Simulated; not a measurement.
# The substitutional impurity Y_Sc in MgSc2S4 (Fd-3m) at charge −1, part 2 of 3

Aim: the structure, spin and electronic states of Y_Sc in MgSc2S4 (Fd-3m) with charge −1. The model is a cell of 56 host atoms with 1 Sc taken out and 1 Y put in.

Plane-wave PAW DFT, PBEsol; relaxation and single points of a defect supercell at fixed charge in a uniform background.

So far: The structure; Relaxation, PBEsol.

## (3) Single point

Level of this step: plane-wave PAW DFT, PBEsol; single point of a charged defect supercell on the structure relaxed with PBEsol.

The relaxed structure is kept and the sampling changed to a 2×2×2 shifted mesh. This run also reports how far each state near the gap is spread, and the spin density at the nuclei.

The sampling is now a 2×2×2 shifted mesh.

File qm1_M1.point/input.yaml:

```yaml
crystal:
  checkpoint: "../qm1_M1.relax.run"
  host: checkpoint
total_charge: -1
basis:
  ecutwfc: 420
  xc_grid: 2
hamiltonian:
  xc: pbesol
kpoints:
  mp_grid: { grid: [2, 2, 2], shift: [0.5, 0.5, 0.5] }
magnetization:
  spin_polarized: true
  initial_magnetization: 1
  spin_locking: { lock_magnetization: hard }
scf:
  occupations: { method: fermi_dirac, width: 0.01 }
  max_iter: 80
output:
  forces: true
  eigenvalues: true
  charged_corrections:
    epsilon: 6.61
    static_epsilon: 15.67
    defect_position: [0.625, 0.375, 0.375]
  eigenstates: { localisation: true }
  populations: true
  efg: {}
  band_densities: [{ bands: [v1, v1] }, { bands: [c1, c1] }]
  write_density: true
  write_potential: true
  volumetric_format: npy
  elf: true
checkpoint:
  read: "../qm1_M1.relax.run"
  write: "../qm1_M1.point.run"
  compress: false
  write_wavefunctions: false
  write_every: 100000
```

Run with:

```
> dft run input.yaml --threads 4 --pin off --max-ram 7536MiB --backend cpu --events-out ev --progress --plain --runs-dir out
```

Numbers of over 12 decimals in the logs are rounded to 6 here.

The program printed:

```text
[...]
crystal.checkpoint: the structure is that of <dir>, a `relax` run, at its step 4: its result, under pbesol at a charge of -1 e; 56 atoms read, 0 with a starting moment; crystal.structure_sha256 for this input is
Y: output.efg is read without spin–orbit coupling, which moves field gradients at and beside such atoms by some per cent and up to a factor of two; PAW files take it under magnetization.noncollinear and magnetization.spin_orbit
[...]
Crystal: 56 atoms, lattice volume = 1184.527 Å³
Basis set: ecut = 420 eV, 23031 PW (Γ), exchange–correlation on 144×144×144 points (8 copies of the dense FFT grid, shifted against one another)
Bands: 281, of which v1, the nominal top of the filled ones, is band 225 counted from 1 (224 counted from 0)
Symmetry: 1 space group operations
[...]
k-points: 4 of 8 (time reversal used)
[...]
Stability of the state it starts from, as read at its close in the collinear treatment: not read negative (Ritz values of 1 − χ₀K, real part plus size of imaginary part, from 1.1 to 1.4, by its mixing steps under no symmetry); [...]
Starting moments: Σ|m| = 1 μB on 56 of 56 sites; this step starts from the density that it was given
[...]
iter 1 solved again at ethr=1.66e-6 eV; its pass at ethr=3.10e-3 eV (dr2=7.46e-3 eV) is discarded
[...]
SCF iter   7: F=-79173.249216 eV  HF=-79173.249216 eV  |F-HF|=2.17e-9  |Δ(HF+E_count)|=   1.26e-8  Δρ=5.91e-7 (↑5.91e-7 ↓5.09e-7)  dr2=2.36e-8  dr2_m=3.95e-10  M=1.000 μB ∫|m|=1.073 μB  ethr=2.23e-11  ⟨swp⟩=7.8  Hψ=11923  notcnv=0
SCF 1 converged in 7 iterations: F = -79173.249216 eV  dr2 = 2.36e-8
[...]
SCF converged after 7 iterations
[...]
Magnetization: 1.0000 μB (225.0000 up, 224.0000 down)
Absolute magnetization: 1.0731 μB (∫|ρ↑−ρ↓|, with the PAW one-centre terms)
[...]
Per-site moments (μB) at R_I (Å): [(0.00816714, 1.001055), (0.00728887, 1.001644), (0.00728375, 1.000898), [... 53 left out ...]
Free energy (F): -79173.249216 eV
[...]
Internal energy: -79173.249087 eV  (E = F + TS)
E sigma→0 (E₀):  -79173.249152 eV
Entropy (-TS):   -0.000129 eV (-0.002 meV/atom)
Fermi energy:    7.873245 (↑ 7.912136, ↓ 6.890662) eV
[...]
--- Forces (eV/Å), atoms counted from 1 ---
  atom   1  Mg    -0.00062588     0.00389881     0.00089037
  atom   2  Mg     0.00112898     0.00148780     0.00388289
  [... 9 atoms left out ...]
  atom  12  Sc     0.00108159    -0.00644535    -0.00400920
  atom  13  Sc    -0.00457795    -0.00057648     0.00176473
  [... 4 atoms left out ...]
  atom  18  Sc    -0.00258525     0.00018792    -0.00039933
  [... 4 atoms left out ...]
  atom  23  Y     -0.00155791     0.00127789    -0.00324434
  [... 7 atoms left out ...]
  atom  31  S     -0.00856723    -0.00490323    -0.00606787
  [... 8 atoms left out ...]
  atom  40  S      0.00244257     0.00620283     0.00044000
  atom  41  S      0.00760723     0.00798344     0.00468125
  [... 5 atoms left out ...]
  atom  47  S     -0.00046062    -0.00235620    -0.01202737
  [... 3 atoms left out ...]
  atom  51  S     -0.00286587    -0.00698462    -0.00242609
  [... 3 atoms left out ...]
  atom  55  S      0.00375759     0.00236229     0.01148699
  [... 1 atom left out ...]
  max |Σ_I F_I| component: 3.69e-6 eV/Å
--- PAW observables at the nuclei: V_zz in 10²¹ V/m², potentials from the cell's mean, atoms counted from 1 ---
  [... 22 lines on atoms farther from the defect left out ...]
  atom  12  Sc V_zz =    -0.322956   η = 0.9462   by run symmetry: allowed
            electrostatic potential = -2365.973030 V   contact ρ = 48427.037270 e/Å³   contact ρ_s (e/Å³): all electrons +0.013820, valence +0.051015
  atom  13  Sc V_zz =    -0.319079   η = 0.7605   by run symmetry: allowed
[...]
atom  18  Sc V_zz =    -0.316430   η = 0.7550   by run symmetry: allowed
[...]
atom  23  Y  V_zz =    -1.387205   η = 0.0262   by run symmetry: allowed
[...]
atom  31  S  V_zz =    +2.094848   η = 0.7216   by run symmetry: allowed
[...]
atom  40  S  V_zz =    +2.079883   η = 0.7123   by run symmetry: allowed
[...]
atom  41  S  V_zz =    +2.094751   η = 0.7184   by run symmetry: allowed
[...]
atom  47  S  V_zz =    +2.079597   η = 0.7178   by run symmetry: allowed
[...]
atom  51  S  V_zz =    +2.075309   η = 0.7172   by run symmetry: allowed
[...]
atom  55  S  V_zz =    +2.081270   η = 0.7247   by run symmetry: allowed
[...]
--- Charged-cell corrections in eV (Makov–Payne, q = -1.000 e, ε = 6.610 of the electrons, 15.670 with the ions) ---
[...]
E_corr1          = +0.292086  (monopole, q²α_M/2εL)
  F Makov-Payne    = n/a  (the rows are of the electrons' constant alone; dft place-levels tells what screens the charge)
[...]
--- Band table (eV; the first three rows and the last of 8) ---
[...]
[... further k-points left out ...]
--- Löwdin populations: 56 sites ---
  site symbol       q [e]    m [muB]
     0     Mg      8.5768     0.0183
     1     Mg      8.5735     0.0165
  [... 9 atoms left out ...]
    11     Sc     10.2071     0.0505
    12     Sc     10.2084     0.0501
  [... 4 atoms left out ...]
    17     Sc     10.2081     0.0501
  [... 4 atoms left out ...]
    22      Y     10.4103     0.0252
  [... 7 atoms left out ...]
    30      S      6.6900    -0.0002
  [... 8 atoms left out ...]
    39      S      6.6890    -0.0002
    40      S      6.6900    -0.0002
  [... 5 atoms left out ...]
    46      S      6.6890    -0.0002
  [... 3 atoms left out ...]
    50      S      6.6891    -0.0002
  [... 3 atoms left out ...]
    54      S      6.6888    -0.0002
  [... 1 atom left out ...]
  spilling = 0.005035 (of n_electrons = 449.000000)
--- Band densities, each state counted as filled ---
  window                                       electrons  max residual (eV)  cut levels
  bands: [v1, v1]                    1.000000 + 1.000000             2.1e-4           0
  bands: [c1, c1]                    1.000000 + 1.000000             2.1e-4           0
```

It took 4 min on 4 threads of Arm Neoverse V1, shared host; peak memory 6.2 GiB.

The column dr2 measures how far the density is from self-consistency, as an energy; F and HF (Harris–Foulkes) agree once it is small.

Under PBEsol at a 2×2×2 shifted mesh the largest force component on this structure is 0.02 eV/Å.

States next to the filling edge at the first k-point, on the run's own zero (eigenstates.tsv). The participation number counts the atoms that a state is spread over, of 56; bands count from 0.

```
spin  band  energy (eV)  occupation  participation  largest share on  share
down   218        5.314        1.00           24.7               S52   0.08
down   219        5.554        1.00           32.0               S43   0.04
down   220        5.578        1.00           31.4               S30   0.06
down   221        5.580        1.00           29.3               S41   0.07
down   222        5.861        1.00           36.9               S29   0.04
down   223        5.875        1.00           36.2               S41   0.04
down   224        7.906        0.00           38.2               Sc9   0.04
down   225        8.011        0.00           29.7              Sc24   0.06
down   226        8.019        0.00           29.4              Sc14   0.05
down   227        8.200        0.00           28.8              Sc13   0.06
down   228        8.205        0.00           31.3              Sc21   0.06
  up   219        5.550        1.00           32.0               S43   0.04
  up   220        5.573        1.00           31.3               S30   0.06
  up   221        5.576        1.00           29.3               S41   0.07
  up   222        5.857        1.00           36.9               S29   0.04
  up   223        5.871        1.00           36.2               S41   0.04
  up   224        7.840        1.00           38.1               Sc9   0.04
  up   225        7.989        0.00           29.5              Sc24   0.06
  up   226        7.997        0.00           29.3              Sc14   0.06
  up   227        8.158        0.00           28.7              Sc13   0.06
  up   228        8.162        0.00           31.2              Sc21   0.06
  up   229        8.191        0.00           31.7              Sc14   0.05
```

Under PBEsol at the first k-point of a 2×2×2 shifted mesh, the highest filled state is spin up, spread over 38 of 56 atoms, and the lowest empty one, 0.07 eV above it, is spin down, spread over 38 of 56 atoms.

Löwdin populations of the atoms near the centre, and their excess over far atoms of the same element, which can also hold differences between inequivalent host sites (the log counts sites from 0):

```
atom  distance from the centre (Å)  electrons  excess
 Y23                          0.01     10.410       -
 S40                          2.68      6.689  -0.020
 S41                          2.68      6.690  -0.019
 S55                          2.68      6.689  -0.021
 S47                          2.68      6.689  -0.020
 S51                          2.69      6.689  -0.020
 S31                          2.69      6.690  -0.019
Sc18                          3.78     10.208   0.001
```

The atoms' spheres hold 0.53 of the 1 μB, none over 0.04 μB.

Contact couplings A = (2/3) μ0 ge μB gN μN ρs / (2S h), for each element's most abundant magnetic isotope:

```
atom  isotope  distance from the centre (Å)  contact spin density (e/Å³)  A (MHz)
 Mg6     25Mg                          6.89                        0.378    -15.4
 Mg1     25Mg                          6.90                        0.378    -15.4
 Mg8     25Mg                          4.40                        0.336    -13.6
 Mg3     25Mg                          4.40                        0.336    -13.6
 Mg4     25Mg                          4.40                        0.336    -13.6
 Mg7     25Mg                          4.40                        0.336    -13.6
 Mg2     25Mg                          4.40                        0.335    -13.6
 Mg5     25Mg                          4.40                        0.335    -13.6
Sc14     45Sc                          6.48                       0.0302      4.9
Sc20     45Sc                          6.48                       0.0302      4.9
```

Spin density in the ac plane at fractional y = 0.375, through the centre, with atoms of Sc and Y and S within 0.45 Å of it.

Ten even steps from '0' (-0.05 × 1e-2 e/Å³) to '9' (1.94 × 1e-2 e/Å³), each cell a mean:
```
000001100000000000000000000000
012322100000000000000000000000
003982000000000000000000000000
012574000000000000000000000000
011111000000000000000000000000
000000000000000000000000000000
000000000000110000000000000000
000000000243210000000000000000
000000000179500000000000000000
000000000136610000000000000000
000000001110110000000000000000
000000000000000000000000000000
000000000000000000000000000000
000000000000000001000000000000
000000000000000000000000000000
000000000000000000001000000000
000000000000000001000000000000
000000000000000000000000000000
000000000000000000000000000010
000000000000000000000000122211
000000000000000000000000159510
000000000000000000000000137820
000000000000000000000000111210
000000000000000000000000000000
```
Columns run along a (10.6 Å), rows up along c (10.6 Å). Atoms in or near the plane, at fractional coordinates: Sc at (0.37, 0.63), Sc at (0.88, 0.12), Sc at (0.13, 0.87), Y at (0.63, 0.37), S at (0.37, 0.87), S at (0.88, 0.36), S at (0.37, 0.39), S at (0.88, 0.88), S at (0.13, 0.63), S at (0.64, 0.12), S at (0.12, 0.12), S at (0.61, 0.63).

Valence density in the ac plane at fractional y = 0.375, through the centre, with atoms of Sc and Y and S within 0.45 Å of it. It is the smooth field of the valence electrons, not physical close to the nuclei.

Ten steps, logarithmic in the rise over the least value, from '_' (0.0 e/Å³) to '@' (7.1 e/Å³), each cell a mean:
```
::::--====--::..::----==----::............__..::--==++====--
----**%%%%**--::--++++++++==--..____________..::==++++++++==
--++%%@@@@%%++--==**++==++++--..____________..--++++==++**++
--==##@@@@%%++--==++++++++++--..____________..--++**++++++==
::::==****++::::--++++++++==::..____________..::--==++++==--
..::::------::::::--====--::........::::........::::--::::..
..::==++++==--::::::==++==::..::--======--::..........______
::==++++++++++----++%%%%##++----==++++++++==::..____________
::==++++--++++====##@@@@@@##====++++==++++==::..__________..
::==++++++++++----**%%@@%%**--==++**++++++==::..__________..
..--==++++==--::::--++**++--::::==++++++==--..____________..
....::::::::......::------::::::::--==----::..__............
........______..::==++++++--::::::--====--::....::--------::
..____________..--++++++**++----==**####**==::--==++++++==--
::..__________::==++++--++++==--++%%%%%%%%++--==++++++++++==
::____________::--++++++++++==--++##%%%%##++--==++++==++++==
..____________..::====++==--::::--++****++--::--==++++++==--
..................::::::::........::------::..::--======--::
..::--------::........________..::--======--::::::--==--::..
--==++++++++--::..____________..--++++**++==--::==##%%##++::
==++**==++++==::..__________..::==++++==++++==--**@@@@@@##==
==++++++++++==::..__________..::==++++++++++==--**%%@@@@##==
--==++++++++--::____________..::--==++++++==--::--**##**==::
::::--====--::..................::::------::....::------::::
```
Columns run along a (10.6 Å), rows up along c (10.6 Å). Atoms in or near the plane, at fractional coordinates: Sc at (0.37, 0.63), Sc at (0.88, 0.12), Sc at (0.13, 0.87), Y at (0.63, 0.37), S at (0.37, 0.87), S at (0.88, 0.36), S at (0.37, 0.39), S at (0.88, 0.88), S at (0.13, 0.63), S at (0.64, 0.12), S at (0.12, 0.12), S at (0.61, 0.63).

ELF in the ac plane at fractional y = 0.375, through the centre, with atoms of Sc and Y and S within 0.45 Å of it. It is the smooth field of the valence electrons, not physical close to the nuclei.

Values, 13 rows by 16 columns, each cell a mean:
```
0.19 0.35 0.44 0.14 0.54 0.79 0.82 0.65 0.17 0.18 0.20 0.09 0.45 0.81 0.79 0.72
0.36 0.60 0.47 0.41 0.75 0.49 0.46 0.80 0.32 0.02 0.01 0.15 0.71 0.66 0.29 0.83
0.18 0.37 0.45 0.16 0.57 0.78 0.81 0.62 0.14 0.16 0.21 0.12 0.49 0.82 0.79 0.69
0.39 0.74 0.75 0.59 0.19 0.34 0.39 0.15 0.47 0.76 0.80 0.56 0.15 0.26 0.28 0.12
0.72 0.65 0.34 0.82 0.35 0.58 0.52 0.37 0.76 0.52 0.54 0.80 0.32 0.02 0.01 0.15
0.63 0.83 0.74 0.74 0.22 0.47 0.52 0.20 0.66 0.75 0.77 0.70 0.19 0.04 0.06 0.12
0.17 0.40 0.41 0.19 0.33 0.61 0.61 0.42 0.20 0.38 0.42 0.18 0.20 0.52 0.61 0.39
0.39 0.04 0.02 0.19 0.74 0.64 0.52 0.77 0.32 0.75 0.75 0.45 0.57 0.77 0.67 0.83
0.37 0.03 0.02 0.22 0.76 0.75 0.67 0.75 0.31 0.76 0.75 0.45 0.60 0.68 0.49 0.81
0.16 0.34 0.43 0.22 0.28 0.58 0.58 0.32 0.13 0.36 0.43 0.23 0.31 0.59 0.63 0.46
0.61 0.78 0.79 0.75 0.24 0.06 0.05 0.09 0.55 0.81 0.73 0.77 0.24 0.44 0.53 0.20
0.73 0.51 0.44 0.80 0.33 0.02 0.01 0.16 0.71 0.72 0.35 0.83 0.35 0.62 0.49 0.39
0.46 0.75 0.78 0.55 0.13 0.22 0.29 0.14 0.40 0.79 0.79 0.62 0.17 0.30 0.40 0.16
```
Columns run along a (10.6 Å), rows up along c (10.6 Å). Atoms in or near the plane, at fractional coordinates: Sc at (0.37, 0.63), Sc at (0.88, 0.12), Sc at (0.13, 0.87), Y at (0.63, 0.37), S at (0.37, 0.87), S at (0.88, 0.36), S at (0.37, 0.39), S at (0.88, 0.88), S at (0.13, 0.63), S at (0.64, 0.12), S at (0.12, 0.12), S at (0.61, 0.63).

[end of part 2 of 3]

[Logs are printed without paths, hosts, clocks, repeated set-up lines and the standing remarks that a program may print on its own settings, such as how far it seeks lower states.]

[Hosts, paths, dates, database ids (printed as entryN), source tags and the programs' standing remarks are cut or masked in the printed files.]

[A defect's name tells the site on which it was built; relaxed atoms can leave that site.]

[For some hosts the program warned that the k-mesh of the response run may be too coarse for force constants and the static dielectric constant; such warnings are not shown here.]
